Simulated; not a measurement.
## Starting-point dependence of the GW gap of SnPHO3 (Cc)

One-shot GW is not self-consistent; how far does the start matter for SnPHO3 (Cc)?

Calculated with an electronic-structure code; G0W0 on several functionals, plane waves, PAW.

## 1. The structure

The structure is monoclinic, space group Cc (No. 9). The conventional cell has a = 7.076 Å, b = 12.347 Å, c = 4.682 Å, α = 90.00°, β = 120.93°, γ = 90.00°. Nearest to Sn lie 3 O at 2.17 to 2.24 Å. H has 1 P at 1.41 Å nearest. P has 1 H at 1.41 Å and 3 O at 1.54 to 1.55 Å nearest. Nearest to O lie 1 P at 1.54 Å and 1 Sn at 2.24 Å. O has 1 P at 1.54 Å and 1 Sn at 2.17 Å nearest. Nearest to O lie 1 P at 1.55 Å and 1 Sn at 2.19 Å. Farther neighbours and most contacts between anions are not listed.

Geometry: measured cell, ions relaxed with PBE. The runs that relaxed it are not among those shown.

## 2. G0W0 on PBE

Now the one-shot GW correction: screening in the RPA, then the self-energy of the levels asked for. This step takes PAW set soft_1 files.

This step: G0W0 on PBE, plane waves, PAW; PAW set soft_1.

input.yaml

```yaml
crystal:
  lattice:
    - [3.53785, -6.1734, 0.0]
    - [3.53785, 6.1734, 0.0]
    - [-2.4064519505, 0.0, 4.0161146174]
  atoms:
    - { symbol: Sn, position: [0.0346348397, 0.7576168482, 0.9413116492] }
    - { symbol: Sn, position: [0.7576168482, 0.0346348397, 0.4413116492] }
    - { symbol: H, position: [0.4125363365, 0.3019608886, 0.896928282] }
    - { symbol: H, position: [0.3019608886, 0.4125363365, 0.396928282] }
    - { symbol: P, position: [0.6386177545, 0.3656956079, 0.108934328] }
    - { symbol: P, position: [0.3656956079, 0.6386177545, 0.608934328] }
    - { symbol: O, position: [0.762687513, 0.6070401173, 0.4190579079] }
    - { symbol: O, position: [0.6070401173, 0.762687513, 0.9190579079] }
    - { symbol: O, position: [0.5656347291, 0.1431609431, 0.173991049] }
    - { symbol: O, position: [0.1431609431, 0.5656347291, 0.673991049] }
    - { symbol: O, position: [0.7922713772, 0.3988630448, 0.916646784] }
    - { symbol: O, position: [0.3988630448, 0.7922713772, 0.416646784] }
kpoints:
  mp_grid: { grid: [2, 2, 4] }
hamiltonian:
  xc: pbe
  pseudopotentials: { kind: paw, paw: { folder: soft_1 } }
scf:
  occupations: { method: fixed }
gw:
  n_empty_bands: 374
  ecut_chi: 96
  qp_bands: [v4, c4]
  qp_kpoints: band_edges
  screening: { model: contour_deformation }
```

On the command line:

```
> dft run input.yaml --threads 2 --pin off --max-ram 92160MiB --backend cuda --events-out ev --progress --plain --runs-dir out --devices 1 --max-vram 13GiB
```

Numbers of over 12 decimals in the logs are rounded to 6 here.

What it wrote:

```text
GPUs: using 1 of 1 available (devices: 1).
Engine: dft, x86_64-unknown-linux-gnu
Pseudopotentials: kind: paw
Pseudopotential: Sn, paw, valence charge 14, recommended cutoff 420 eV (normal), soft_1/Sn.paw
Pseudopotential: H, paw, valence charge 1, recommended cutoff 420 eV (normal), soft_1/H.paw
Pseudopotential: P, paw, valence charge 5, recommended cutoff 420 eV (normal), soft_1/P.paw
Pseudopotential: O, paw, valence charge 6, recommended cutoff 420 eV (normal), soft_1/O.paw
Functional definition: PBE
  parameter kappa = 0.804
  parameter beta = 0.066725
  exchange = pbe_x(kappa = kappa, mu = beta*pi^2/3)
  correlation = pbe_c(beta = beta)
device memory: the entry about to start is reckoned to put 2.1 GiB on a device that reports 48.0 GiB free (of which the cap on the GPU budget leaves the run 13.0 GiB)
GPU FFT provider: cuFFT
GPU libraries: cuBLAS 13.8.2, cuFFT 12.4.0, cuSOLVER 12.3.4
Crystal: 12 atoms, lattice volume = 175.428 Å³
Basis set: ecut = 420 eV, 3423 PW (Γ)
Bands: 50, of which v1, the nominal top of the filled ones, is band 38 counted from 1 (37 counted from 0)
Symmetry: 2 space group operations
Space group: Cc (ITA 9), of the structure as read, at distance tolerance 5.6e-5 Å
k-points: 9 of 16 (time reversal used)
Non-local potential: Sn, projectors of the file, l = 0: 2, l = 1: 2, l = 2: 2, l = 3: 1
Non-local potential: H, projectors of the file, l = 0: 2, l = 1: 1
Non-local potential: P, projectors of the file, l = 0: 2, l = 1: 2, l = 2: 1
Non-local potential: O, projectors of the file, l = 0: 2, l = 1: 2, l = 2: 1
PAW form: soft (Blöchl's): semilocal exchange-correlation on the pseudo side does not see the compensation charge
PAW one-centre angular grid: Sn, 590 points (default); XC on 64 Gauss nodes
PAW one-centre angular grid: H, 110 points (default); XC on 64 Gauss nodes
PAW one-centre angular grid: P, 110 points (default); XC on 64 Gauss nodes
PAW one-centre angular grid: O, 110 points (default); XC on 64 Gauss nodes
Initial density: superposition of atomic densities (chi_scale 0.1, normalization cell, long waves kept (reshape's long-wave potential 0.29 eV rms))
Initial wavefunctions: pseudopotential atomic-orbital guess
GPU buffer pool allocated for 73728 grid points (all kernels)
GPU transforms: local potential and band sums: pruned to the plane-wave sphere, on 48×48×32
Functional: x = pbe(κ = 0.804, μ = 0.219515), c = pbe(β = 0.066725)
SCF iter   1: F=—  HF=-17002.346185 eV  |F-HF|=—  |Δ(HF+E_count)|=         —  Δρ=7.79e-2  dr2=9.51e0  ethr=3.10e-3  ⟨swp⟩=5.0  Hψ=1792  notcnv=0  defer=78
preconditioner: auto → Resta (q_TF=auto, 2.373 Å⁻¹)  ε∞=2.9  [insulator: Δε(μ)=3.884 eV  Ē_g=17.947 eV  n_scr=42 (ndim 8)  ℏωp=24.4 eV  f_vac=0.044  ε∞_Penn≈2.9]
SCF iter   2: F=—  HF=-16999.949198 eV  |F-HF|=—  |Δ(HF+E_count)|=    2.40e0  Δρ=3.60e-2  dr2=1.68e0  ethr=3.10e-3  ⟨swp⟩=3.0  Hψ=945  notcnv=0  defer=85
SCF iter   3: F=—  HF=-16999.610321 eV  |F-HF|=—  |Δ(HF+E_count)|=   3.39e-1  Δρ=1.45e-2  dr2=3.39e-1  ethr=2.21e-3  ⟨swp⟩=3.8  Hψ=791  notcnv=0  defer=90
SCF iter   4: F=—  HF=-16999.555424 eV  |F-HF|=—  |Δ(HF+E_count)|=   5.49e-2  Δρ=3.55e-3  dr2=1.79e-2  ethr=4.46e-4  ⟨swp⟩=2.3  Hψ=755  notcnv=0  defer=90
SCF iter   5: F=—  HF=-16999.562266 eV  |F-HF|=—  |Δ(HF+E_count)|=   6.84e-3  Δρ=1.06e-3  dr2=1.89e-3  ethr=2.36e-5  ⟨swp⟩=3.0  Hψ=641  notcnv=0  defer=90
SCF iter   6: F=—  HF=-16999.563985 eV  |F-HF|=—  |Δ(HF+E_count)|=   1.72e-3  Δρ=9.17e-4  dr2=1.27e-3  ethr=2.49e-6  ⟨swp⟩=3.0  Hψ=712  notcnv=0  defer=90
SCF iter   7: F=—  HF=-16999.563984 eV  |F-HF|=—  |Δ(HF+E_count)|=   1.53e-6  Δρ=1.70e-4  dr2=4.43e-5  ethr=1.68e-6  ⟨swp⟩=2.1  Hψ=615  notcnv=0  defer=90
SCF iter   8: F=—  HF=-16999.564060 eV  |F-HF|=—  |Δ(HF+E_count)|=   7.62e-5  Δρ=3.64e-5  dr2=2.59e-6  ethr=5.83e-8  ⟨swp⟩=2.7  Hψ=683  notcnv=0  defer=84
SCF iter   9: F=—  HF=-16999.564066 eV  |F-HF|=—  |Δ(HF+E_count)|=   6.66e-6  Δρ=1.44e-5  dr2=3.30e-7  ethr=3.41e-9  ⟨swp⟩=3.0  Hψ=761  notcnv=0  defer=85
SCF iter  10: F=—  HF=-16999.564067 eV  |F-HF|=—  |Δ(HF+E_count)|=   2.64e-7  Δρ=1.27e-5  dr2=2.21e-7  ethr=1.32e-10  ⟨swp⟩=16.0  Hψ=2463  notcnv=0
SCF iter  11: F=-16999.564067 eV  HF=-16999.564067 eV  |F-HF|=4.89e-9  |Δ(HF+E_count)|=   1.71e-8  Δρ=1.84e-6  dr2=6.44e-9  ethr=1.32e-10  ⟨swp⟩=1.8  Hψ=1068  notcnv=0
SCF 1 converged in 11 iterations: F = -16999.564067 eV  dr2 = 6.44e-9
  greatest PAW one-centre occupation: 0.993 electrons in one spin orbital (limit 2), on the Sn atom at site 1 (counted from 0), in its partial waves of l = 2
device memory: the entry about to start is reckoned to put 2.6 GiB on a device that reports 51.1 GiB free (of which the cap on the GPU budget leaves the run 13.0 GiB)
NSCF: frozen V_eff on 9 k-points
the band table was solved once the SCF had ended and its energy, with any forces and stress, was formed, with the checks that follow a solve (1846 applications of the Hamiltonian). They found nothing against the state; the energy, forces and stress were not computed again (output.eigenvalues in the input reference)
device memory: the entry about to start is reckoned to put 4.2 GiB on a device that reports 51.1 GiB free (of which the cap on the GPU budget leaves the run 13.0 GiB)
NSCF: frozen V_eff on 9 k-points
G₀W₀ screening: q 1/9
[... further progress lines ...]
device memory: the entry about to start is reckoned to put 0.9 GiB on a device that reports 55.9 GiB free (of which the cap on the GPU budget leaves the run 13.0 GiB)
NSCF: frozen V_eff on 1 k-points
device memory: the entry about to start is reckoned to put 0.9 GiB on a device that reports 55.8 GiB free (of which the cap on the GPU budget leaves the run 13.0 GiB)
NSCF: frozen V_eff on 1 k-points
device memory: the entry about to start is reckoned to put 0.9 GiB on a device that reports 55.8 GiB free (of which the cap on the GPU budget leaves the run 13.0 GiB)
NSCF: frozen V_eff on 1 k-points
device memory: the entry about to start is reckoned to put 0.8 GiB on a device that reports 55.2 GiB free (of which the cap on the GPU budget leaves the run 13.0 GiB)
NSCF: frozen V_eff on 1 k-points
SCF converged after 11 iterations
Free energy (F): -16999.564067 eV
Harris-Foulkes:  -16999.564067 eV  (|F-HF|=4.89e-9)
Internal energy: -16999.564067 eV  (E = F + TS)
E sigma→0 (E₀):  -16999.564067 eV
Fermi energy:    4.551416 eV
--- Per-component energies (eV) ---
  E_band       = -466.078454
  E_kinetic    = 1532.912107
  E_local      = -6093.872515  (includes V_loc(G=0)·N_el)
  E_nonlocal   = 665.668801
  E_hartree    = 2604.420075
  E_xc         = -848.729457
  E_vxc        = -857.810431  (∫ρ·V_xc dr)
  E_paw        = -10831.572988  (= ΣΔE_a)
  E_vpaw       = -921.822138  (= ΣTr[D̂ρ^β])
  E_aug_tail   = 0.003085  (compensation charges beyond the density's cutoff)
  E_ewald      = -4028.393175
  E_smearing   = -0.000000  (= −TS)
  E_closure    = 0.000000  (closes the sum)
  Σ components = -16999.564067   (vs F -16999.564067, Δ=0.00e0)
--- Band table (eV; the first three rows and the last of 9) ---
  k-point 0: bands = [... 34 lower, 2.7989, 2.8935, 3.7145, 4.5514, 8.3251, 9.5656, 9.6377, 9.8452, ... 8 higher]
  k-point 1: bands = [... 34 lower, 2.7632, 3.1447, 3.5445, 4.2663, 8.3206, 8.9760, 9.6202, 10.2104, ... 8 higher]
  k-point 2: bands = [... 34 lower, 3.1615, 3.1615, 3.7258, 3.7258, 8.1476, 8.1476, 10.0584, 10.0584, ... 8 higher]
  k-point 8: bands = [... 34 lower, 3.1697, 3.1697, 3.7717, 3.7717, 8.2024, 8.2024, 9.5552, 9.5552, ... 8 higher]
--- G₀W₀: contour deformation, 6 samples at zero and on the imaginary axis and 1 off it, 16 q-points, 374 empty bands' worth ---
  eigenvalues of the whole cell's RPA ε∞ on this k-mesh (on a slab, of 1 + 4πα/V) = 3.2896, 3.4112, 3.4605; static W/v taken at q = 0 is 0.294514
  gw.qp_kpoints: band_edges: 9 of 9 stored k-points solved, in 1 pass; an edge of the gap read off the rows below is read off those points alone
    ik  band        ε_KS         Σx   Σc(E_QP)       V_xc       Z   E_QP_lin       E_QP  E_QP is
     0    35      2.7989   -24.4958     4.3079   -19.1733  0.7612     1.7676     1.7844  root
     0    36      2.8935   -25.5053     4.7531   -19.7891  0.7520     1.9144     1.9305  root
     0    37      3.7145   -21.8878     3.0232   -17.8594  0.7792     2.6955     2.7093  root
     0    38      4.5514   -20.5090     2.0592   -17.5610  0.7911     3.6540     3.6627  root
     0    39      8.3251    -7.6778    -3.5176   -11.9599  0.8214     9.0960     9.0896  root
     0    40      9.5656    -9.4009    -3.6168   -13.9841  0.8062    10.5439    10.5320  root
     0    41      9.6377    -7.0314    -3.8216   -11.6809  0.8143    10.4747    10.4656  root
     0    42      9.8452    -8.6485    -3.7339   -13.3347  0.8059    10.8099    10.7975  root
     1    35      2.7632   -24.7850     4.4564   -19.3138  0.7570     1.7307     1.7484  root
     1    36      3.1447   -25.0706     4.4708   -19.6577  0.7569     2.1880     2.2027  root
     1    37      3.5445   -21.6340     3.0180   -17.6021  0.7781     2.5161     2.5305  root
     1    38      4.2663   -20.5917     2.2428   -17.4231  0.7886     3.3304     3.3405  root
     1    39      8.3206    -8.0308    -3.5231   -12.3324  0.8190     9.1057     9.0991  root
     1    40      8.9760    -7.6172    -3.4603   -11.8324  0.8125     9.7379     9.7309  root
     1    41      9.6202    -8.5132    -3.7296   -13.1867  0.8103    10.5756    10.5641  root
     1    42     10.2104    -8.8604    -3.7475   -13.6165  0.8085    11.2325    11.2189  root
     2    35      3.1615   -24.9994     4.3436   -19.7163  0.7582     2.2076     2.2220  root
     2    36      3.1615   -24.9994     4.3436   -19.7163  0.7582     2.2076     2.2220  root
     2    37      3.7258   -21.1298     2.7035   -17.4457  0.7816     2.7324     2.7452  root
     2    38      3.7258   -21.1298     2.7035   -17.4457  0.7816     2.7324     2.7452  root
     2    39      8.1476    -7.6819    -3.3179   -11.6936  0.8194     8.8464     8.8413  root
     2    40      8.1476    -7.6819    -3.3179   -11.6936  0.8194     8.8464     8.8413  root
     2    41     10.0584    -8.5847    -3.7573   -13.3178  0.8088    11.0467    11.0342  root
     2    42     10.0584    -8.5847    -3.7573   -13.3178  0.8088    11.0467    11.0342  root
[...]
8    35      3.1697   -24.9908     4.4131   -19.6156  0.7584     2.1924     2.2076  root
     8    36      3.1697   -24.9908     4.4131   -19.6156  0.7584     2.1924     2.2076  root
     8    37      3.7717   -20.8986     2.5356   -17.3880  0.7836     2.7844     2.7968  root
     8    38      3.7717   -20.8986     2.5356   -17.3880  0.7836     2.7844     2.7968  root
     8    39      8.2024    -7.5587    -3.3096   -11.5546  0.8206     8.8937     8.8887  root
     8    40      8.2024    -7.5587    -3.3096   -11.5546  0.8206     8.8937     8.8887  root
     8    41      9.5552    -8.3409    -3.7098   -12.9724  0.8115    10.4878    10.4769  root
     8    42      9.5552    -8.3409    -3.7098   -12.9724  0.8115    10.4878    10.4769  root
```

Elapsed: 18 s, on 1 × NVIDIA H100 80GB HBM3 (shared by 6 runs) with 2 threads of AMD EPYC 7R13 (Zen 3), shared host; peak memory 1.5 GiB; 22 s of CPU time.

The column dr2 measures how far the density is from self-consistency, as an energy; F and HF (Harris–Foulkes) agree once it is small.

Numbers from this step:

* bands summed: 412
* RPA ε∞ on this mesh (eigenvalues): 3.290, 3.411, 3.461
* plane waves in the screening matrix: 371
* q-points in the mesh: 16
* G0W0 gap on the mesh: 5.179 eV
* k of the valence top: 0, 0, 0
* k of the conduction bottom: 0, 0, -0.5
* starting gap on the mesh: 3.596 eV
* Z at the valence top: 0.7911
* Z at the conduction bottom: 0.8194
* least direct G0W0 gap on the computed points: 5.427 eV

The gap on the mesh goes from 3.60 eV to 5.18 eV, a correction of +1.58 eV. Between the two edge states, bare exchange in place of the xc potential would open the gap by 6.96 eV, and correlation takes back 5.38 eV.

(Part 1 of 2 ends here.)

[Paths, hosts, dates, memory and timing lines, banners, echoed tables and standing remarks are left out of the program output.]

[Logs are printed without paths, hosts, clocks, repeated set-up lines and the standing remarks that a program may print on its own settings, such as how far it seeks lower states.]

[Runs of the session that timed out or met a known fault of the program may be left out.]

[Cells called generated may have been cut or substituted from an entry of the Crystallography Open Database or the Materials Project.]

[Hosts, paths, dates, database ids (printed as entryN), source tags and the programs' standing remarks are cut or masked in the printed files.]
